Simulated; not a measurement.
# Where K_Lu (site 2) puts its levels in the gap of K3LuF6 (P2_1/c)

Wanted: the transition levels of a antisite in K3LuF6 (P2_1/c), from a cell of 60 host atoms with 1 Lu taken out and 1 K put in.

Main program and level: unnamed code; place-levels on PBEsol runs: charge-transition levels and formation energies with image-charge correction and potential alignment at the atomic sites.

Report form: the programs' logs are mostly left out.

In doubt: warnings of the run leave room for a lower electronic state (in some of the runs), so energies may not be the lowest and differences between runs may mislead.

### 1. The starting structure

The cell holds 60 atoms: 19 K, 5 Lu and 36 F. Cell: a = 14.077 Å, b = 9.014 Å, c = 10.807 Å, α = 66.9°, β = 120.1°, γ = 106.3°. It derives from K3LuF6 (space group P2_1/c). Nearest the centre at fractional (0.833, 0.667, 0.500): K21 at 0.00 Å, F51 at 2.13 Å, F54 at 2.13 Å, F42 at 2.13 Å, F39 at 2.13 Å, F27 at 2.14 Å, F30 at 2.14 Å, K8 at 3.70 Å.

Known beforehand: the electronic dielectric constant, (2.05, 2.05, 2.03), and the static one, principal values (6.91, 7.70, 17.26), from a response run on this crystal (DFPT, PBEsol) at that run's own cell.

The cell's shortest repeat is 9.0 Å.

### 2. Charge states

A transition level is the Fermi level at which two charge states cost the same, so each charge needs its own total energy, at its own relaxed structure.

Random displacements of about 0.05 Å break the site symmetry at the start, so that the relaxation can reach a distorted minimum if there is one. Forces are taken at one point at (¼, ¼, ¼). The cell holds 2 electrons more than the neutral one, with a uniform background that keeps it neutral on the whole.

The sampling was tested on the host first: at the k-points planned (1x1x1 shifted 0.25 0.25 0.25) its energy lies 0.000 eV an atom from the dense-mesh value, under the bound of 0.02 eV set for this test; that bounds the host's error, not the defect's.

One of the inputs; charge, spin and start change from state to state.

qm2.relax/input.yaml

```yaml
crystal:
  lattice:
    - [12.48474563, 6.50322292, -0.01484715]
    - [-6.24237281, 6.50322292, 0.00742358]
    - [-6.10451558, 0.0, 8.91719034]
  atoms:
    - { symbol: K, position: [0.0, 0.5, 0.0] }
    - { symbol: K, position: [0.33333333, 0.16666667, 0.0] }
    - { symbol: K, position: [0.66666667, 0.83333333, 0.0] }
[... 1 atom line left out ...]
    - { symbol: K, position: [0.5, 0.5, 0.5] }
[... 2 atom lines left out ...]
    - { symbol: K, position: [0.59259369, 0.46036118, 0.24338091] }
    - { symbol: K, position: [0.92592702, 0.12702785, 0.24338091] }
    - { symbol: K, position: [0.07407298, 0.87297215, 0.75661909] }
[... 1 atom line left out ...]
    - { symbol: K, position: [0.74073965, 0.20630548, 0.75661909] }
[... 1 atom line left out ...]
    - { symbol: K, position: [0.60937623, 0.94357864, 0.25661909] }
    - { symbol: K, position: [0.94270956, 0.61024531, 0.25661909] }
    - { symbol: K, position: [0.05729044, 0.38975469, 0.74338091] }
[... 1 atom line left out ...]
    - { symbol: K, position: [0.72395711, 0.72308802, 0.74338091] }
[... 2 atom lines left out ...]
    - { symbol: Lu, position: [0.83333333, 0.66666667, 0.5] }
[... 5 atom lines left out ...]
    - { symbol: F, position: [0.83972289, 0.92522331, 0.4246761] }
[... 2 atom lines left out ...]
    - { symbol: F, position: [0.82694378, 0.40811003, 0.5753239] }
[... 8 atom lines left out ...]
    - { symbol: F, position: [0.77805751, 0.66118218, 0.27833662] }
[... 2 atom lines left out ...]
    - { symbol: F, position: [0.88860916, 0.67215115, 0.72166338] }
    - { symbol: F, position: [0.01476895, 0.92447074, 0.22166338] }
[... 3 atom lines left out ...]
    - { symbol: F, position: [0.65189772, 0.4088626, 0.77833662] }
[... 3 atom lines left out ...]
    - { symbol: F, position: [0.66559317, 0.65573161, 0.45068162] }
[... 2 atom lines left out ...]
    - { symbol: F, position: [1.0010735, 0.67760172, 0.54931838] }
[... 5 atom lines left out ...]
    - { symbol: F, position: [0.95137665, 0.22729857, 0.95068162] }
  supercell: [1, 1, 1]
  defects: [{ substitution: { at: 20, symbol: K } }]
total_charge: -2
basis:
  ecutwfc: 420
  xc_grid: 2
hamiltonian:
  xc: pbesol
kpoints:
  mp_grid: { grid: [1, 1, 1], shift: [0.25, 0.25, 0.25] }
scf:
  occupations: { method: fixed }
  max_iter: 80
output:
  forces: true
  charged_corrections:
    epsilon: [2.05, 2.05, 2.03]
    static_epsilon: [[8.0, 0.0, -3.17], [0.0, 7.7, 0.0], [-3.17, 0.0, 16.17]]
relax:
  f_tol: 0.02
  max_steps: 80
  random_displacement: { amplitude: 0.05, seed: 8643 }
checkpoint:
  write: "../qm2.relax.run"
  compress: false
  write_wavefunctions: true
  write_every: 100000
```

Run with:

```
$ dft run input.yaml --threads 4 --pin off --max-ram 7536MiB --backend cpu --events-out ev --progress --plain --runs-dir out
```

Defect states can disperse in a cell of this size, so the energy is taken again at a 2×2×2 shifted mesh, on the relaxed structure.

The run of this state that the levels use, under PBEsol:

qm2.point/input.yaml

```yaml
crystal:
  checkpoint: "../qm2.relax.run"
  host: checkpoint
total_charge: -2
basis:
  ecutwfc: 420
  xc_grid: 2
hamiltonian:
  xc: pbesol
kpoints:
  mp_grid: { grid: [2, 2, 2], shift: [0.5, 0.5, 0.5] }
scf:
  occupations: { method: fermi_dirac, width: 0.01 }
  max_iter: 80
output:
  forces: true
  eigenvalues: true
  charged_corrections:
    epsilon: [2.05, 2.05, 2.03]
    static_epsilon: [[8.0, 0.0, -3.17], [0.0, 7.7, 0.0], [-3.17, 0.0, 16.17]]
    defect_position: [0.833333, 0.666667, 0.5]
  eigenstates: { localisation: true }
  populations: true
  band_densities: [{ bands: [v1, v1] }, { bands: [c1, c1] }]
  write_density: true
  write_potential: true
  volumetric_format: npy
  elf: true
checkpoint:
  read: "../qm2.relax.run"
  write: "../qm2.point.run"
  compress: false
  write_wavefunctions: false
  write_every: 100000
```

Relaxations under PBEsol at one point at (¼, ¼, ¼); times on 4 threads of Arm Neoverse V1, shared host:

```
charge  moment (μB)  occupations        outcome  steps  largest displacement against the far atoms (Å)     time
    −2            0        fixed      converged      8                                            0.49  2.7 min
    −1            1        fixed      converged      5                                            0.40   13 min
     0            0        fixed  not converged      -                                               -     91 s
     0            0  fermi-dirac      converged      6                                            0.42   14 min
     0            2        fixed      converged      6                                            0.40   16 min
```

Single points under PBEsol at a 2×2×2 shifted mesh; times on 4 threads of Arm Neoverse V1, shared host:

| charge | moment (μB) | occupations | outcome | time |
| --- | --- | --- | --- | --- |
| −2 | 0 | fermi-dirac | converged | 2.2 min |
| −1 | 1 | fermi-dirac | converged | 9.6 min |
| 0 | 0 | fermi-dirac | converged | 4.3 min |
| 0 | 2 | fermi-dirac | converged | 12 min |

Distances (Å) from K21 to the nearest atoms after relaxation with PBEsol:

```
charge  moment (μB)      1.      2.      3.      4.      5.      6.
    −2            0  F 2.49  F 2.49  F 2.49  F 2.49  F 2.55  F 2.55
    −1            1  F 2.46  F 2.46  F 2.51  F 2.51  F 2.52  F 2.52
     0            0  F 2.46  F 2.46  F 2.50  F 2.50  F 2.52  F 2.52
     0            2  F 2.44  F 2.44  F 2.50  F 2.50  F 2.50  F 2.50
```

### 3. Placing the levels, PBEsol

A charged cell interacts with its images and the background, and its potential has another zero than the host's. place-levels removes the first by a point-charge model, screened by the static dielectric constant since the ions have relaxed around the charge, and the second by comparing potentials at atoms far from the defect.

The host is a run of the defect-free crystal in the same cutoffs, grids and k-points, so that basis and sampling errors cancel in part in the differences. Its band edges come from a run of the primitive cell that searches the zone for them. Chemical potentials are energies per atom of Lu (hcp) and K (bcc), run with the same functional and cutoff.

levels.point.yaml

```yaml
host:
  run: host.point.run
  levels_from: { run: edges.point.run }
states: [qm2.point.run, qm1_M1.point.run, q0.point.run, q0_M2.point.run]
geometry_from:
  qm2.point.run: qm2.relax.run
  qm1_M1.point.run: qm1_M1.relax.run
  q0.point.run: q0.relax_smeared.run
  q0_M2.point.run: q0_M2.relax.run
  host.point.run: host.relax.run
chemical_potentials:
  Lu:
    energy: -14611.483177
    dataset: <sha256 of the dataset>
  K:
    energy: -1516.029766
    dataset: <sha256 of the dataset>
epsilon: [2.05, 2.05, 2.03]
static_epsilon:
  - [8.0, 0.0, -3.17]
  - [0.0, 7.7, 0.0]
  - [-3.17, 0.0, 16.17]
vertical:
  - { from: qm1_M1.point.run, to: qm1_M1.point_neutral.run }
```

Run with:

```
$ dft place-levels levels.point.yaml -- --threads 4 --pin off --max-ram 7536MiB
```

The job ended after 0.37 s (4 threads of Arm Neoverse V1, shared host).

Under PBEsol the gap is 5.65 eV, (0/−1) 0.00 (with band filling), (−1/−2) 0.59 eV.

Levels between the charges placed, in eV above the valence top:

```
        gap (eV)  (0/−1)  (−1/−2)
PBEsol      5.65    0.00     0.59
```

Corrections by state:

| charge | moment (μB) | image terms and alignment (eV) | band filling (eV) | ε used | over the lowest of its charge, as the program ranks them, band filling apart (eV) |
| --- | --- | --- | --- | --- | --- |
| 0 | 2.0 | 0.000 | -0.036 | - | 0.000 |
| −1 | 1.0 | 0.531 | - | principal values (6.91, 7.70, 17.26) | 0.000 |
| −2 | 0.0 | 1.353 | - | principal values (6.91, 7.70, 17.26) | 0.000 |
| 0 | 0.0 | 0.000 | - | - | 0.126 |

The charged structures listed were also run neutral, and place-levels reads from each pair, by the potential or the spins, how wide the charge is by which they differ; that can be the carrier of either run.

| charge | rms radius (Å) | spread where it is widest against the cell (Å) | wide from (Å) | reading |
| --- | --- | --- | --- | --- |
| −1 | 3.5 | 1.99 | 1.43 | wide |

The neutral runs of these pairs need not share the spin of the lowest neutral state, and very wide values only mean spread over the cell.

From the program's caveats on the states, each cut to its opening words:

- charge 0 (2 μB): a band-filling correction moves a carrier to the host's band edge, which changes its energy by -0.036 eV
- charge 0 (2 μB): its alignment with the host at atomic sites is doubtful: the mean over the far sites moves by +0.0547 eV from their farther parts to their nearer, more than [...]
- charge 0 (2 μB): its displacements don't fall off away from the defect: farther atoms stand 0.06 Å off the host's places
- charge −1 (1 μB): it parts from the run at its places by a charge that spreads by about 2 Å along one vector (1.4 Å or more is wide), by the spins about the atoms, where the [...]
- charge −1 (1 μB): its displacements don't fall off away from the defect: farther atoms stand 0.069 Å off the host's places
- charge −2: how wide its charge is, is not read beside other atoms or cores, and a band state would take no correction
- charge −2: the far atoms show a dipole or second moment of the defect's charge, for which the correction takes or leaves out 0.104 eV: further moments aren't read, and [...]
- charge −2: its displacements don't fall off away from the defect: farther atoms stand 0.092 Å off the host's places
- charge 0: its alignment with the host at atomic sites is doubtful: the mean over the far sites moves by +0.0661 eV from their farther parts to their nearer, more than [...]
- charge 0: its displacements don't fall off away from the defect: farther atoms stand 0.063 Å off the host's places

Chemical potentials of the elements' reference phases, run alike. Formation energy by charge state (elemental references; gap 5.65 eV):

```csv
charge,at valence top (eV),at conduction bottom (eV),correction included (eV)
0,12.37,12.37,-0.04
−1,12.37,6.72,0.53
−2,12.96,1.66,1.35
```

```
Fermi level (eV)  lowest formation energy (eV)
            0.00                         12.37
            0.51                         11.86
            1.03                         10.90
            1.54                          9.88
            2.05                          8.85
            2.57                          7.83
            3.08                          6.79
            3.60                          5.76
            4.11                          4.74
            4.62                          3.71
            5.14                          2.68
            5.65                          1.66
```

### 4. Placing the levels, r2SCAN

r2SCAN on the same structure is run to see how far the result rests on the functional, though not on the errors that semilocal functionals share; the sampling changes too, to one point at (¼, ¼, ¼), so differences hold both changes.

qm2.r2scan/input.yaml

```yaml
crystal:
  checkpoint: "../qm2.relax.run"
  host: checkpoint
total_charge: -2
basis:
  ecutwfc: 500
  xc_grid: 2
hamiltonian:
  xc: r2scan
kpoints:
  mp_grid: { grid: [1, 1, 1], shift: [0.25, 0.25, 0.25] }
scf:
  occupations: { method: fermi_dirac, width: 0.01 }
  max_iter: 80
output:
  forces: true
  eigenvalues: true
  charged_corrections:
    epsilon: [2.05, 2.05, 2.03]
    static_epsilon: [[8.0, 0.0, -3.17], [0.0, 7.7, 0.0], [-3.17, 0.0, 16.17]]
    defect_position: [0.833333, 0.666667, 0.5]
checkpoint:
  write: "../qm2.r2scan.run"
  compress: false
  write_wavefunctions: false
  write_every: 100000
```

The job ended after 51 s (4 threads; peak memory 2.8 GiB; 3.3 min of CPU time).

levels.r2scan.yaml

```yaml
host:
  run: host.r2scan.run
  levels_from: { run: edges.r2scan.run }
states: [qm2.r2scan.run, qm1_M1.r2scan.run, q0.r2scan.run, q0_M2.r2scan.run]
geometry_from:
  qm2.r2scan.run: qm2.relax.run
  qm1_M1.r2scan.run: qm1_M1.relax.run
  q0.r2scan.run: q0.relax_smeared.run
  q0_M2.r2scan.run: q0_M2.relax.run
  host.r2scan.run: host.relax.run
chemical_potentials:
  Lu:
    energy: -14743.696391
    dataset: <sha256 of the dataset>
  K:
    energy: -1542.480493
    dataset: <sha256 of the dataset>
```

Run with:

```
$ dft place-levels levels.r2scan.yaml -- --threads 4 --pin off --max-ram 7536MiB
```

Elapsed: 0.32 s, on 4 threads.

Under r2SCAN the gap is 6.19 eV, (0/−1) 0.00 (with band filling), (−1/−2) 0.44 eV; the stage before (PBEsol, at other k-points) gave a gap of 5.65 eV and levels within 0.14 eV of these.

### 5. Another choice

In this try the input is made faulty on purpose, to show what that does.

Another version of the file is tried.

levels.try0.yaml is levels.point.yaml with these lines changed:

```diff
-states: [qm2.point.run, qm1_M1.point.run, q0.point.run, q0_M2.point.run]
+states: [qm2.relax.run, qm1_M1.point.run, q0.point.run, q0_M2.point.run]
-  qm2.point.run: qm2.relax.run
```

Run with:

```
$ dft place-levels levels.try0.yaml -- --threads 4 --pin off --max-ram 7536MiB
```

It took 0.32 s on 4 threads of Arm Neoverse V1, shared host.

The change: a state from another k-mesh.

No levels were formed: the file was rejected.

### 6. Side by side

Levels between neighbouring charges, in eV above each run's own valence top:

```
                                        gap (eV)  (0/−1)  (−1/−2)  CPU time a state at this stage (restarts are quicker than cold starts)
            PBEsol, 2×2×2 shifted mesh      5.65    0.00     0.59                                                                  27 min
r2SCAN on PBEsol structures, (¼, ¼, ¼)      6.19    0.00     0.44                                                                  57 min
```

### 7. What came out

* gap of the host: 5.65 eV (PBEsol)
* level (0/minus 1): 0.00 eV above the valence top (-0.04 eV above the valence top without the band-filling term)
* level (minus 1/minus 2): 0.59 eV above the valence top
* lowest of the charges placed, just above the valence top (0.02 eV): −1
* lowest of the charges placed, just below the conduction bottom (0.02 eV): −2
* lowest formation energy at mid-gap of the charges run, elemental references: 7.31 eV

In words: Of the charges placed (−2, −1 and 0), the lowest changes at 0.59 eV (−1/−2) above the valence top, in a gap of 5.65 eV. (−1/−2) lies nearer to a band edge than the share of the finite-size correction in it (0.82 eV), and that correction holds for a localised charge alone. Charges above 0 and below −2 were not placed, so these runs say nothing of levels that involve them. States placed: 0 at 2 μB and 0 μB; −1 at 1 μB; −2 at 0 μB. Other spin states or structures, where not listed, weren't placed. The program finds carriers beyond a band edge of the host and adds a band-filling term at charge 0 (-0.04 eV); steps to such a charge show no bound level, and a defect level inside a band would be read the same way. The program doubts the alignment of potentials for at least one state, a sign that the cell is small. What this leaves open: PBEsol makes the gap too small and tends to spread out bound carriers; where a gas molecule sets a chemical potential or the host's formation energy, its binding is uncorrected; spin–orbit coupling, which can matter with heavy atoms, is left out.

[Logs are printed without paths, hosts, clocks, repeated set-up lines and the standing remarks that a program may print on its own settings, such as how far it seeks lower states.]

[Hosts, paths, dates, database ids (printed as entryN), source tags and the programs' standing remarks are cut or masked in the printed files.]

[Where a table of states has a column of steps, it counts the stored structures, which are thinned; the runs took as many ionic steps or more.]

[A defect's name tells the site on which it was built; relaxed atoms can leave that site.]

[For some hosts the program warned that the k-mesh of the response run may be too coarse for force constants and the static dielectric constant; such warnings are not shown here.]
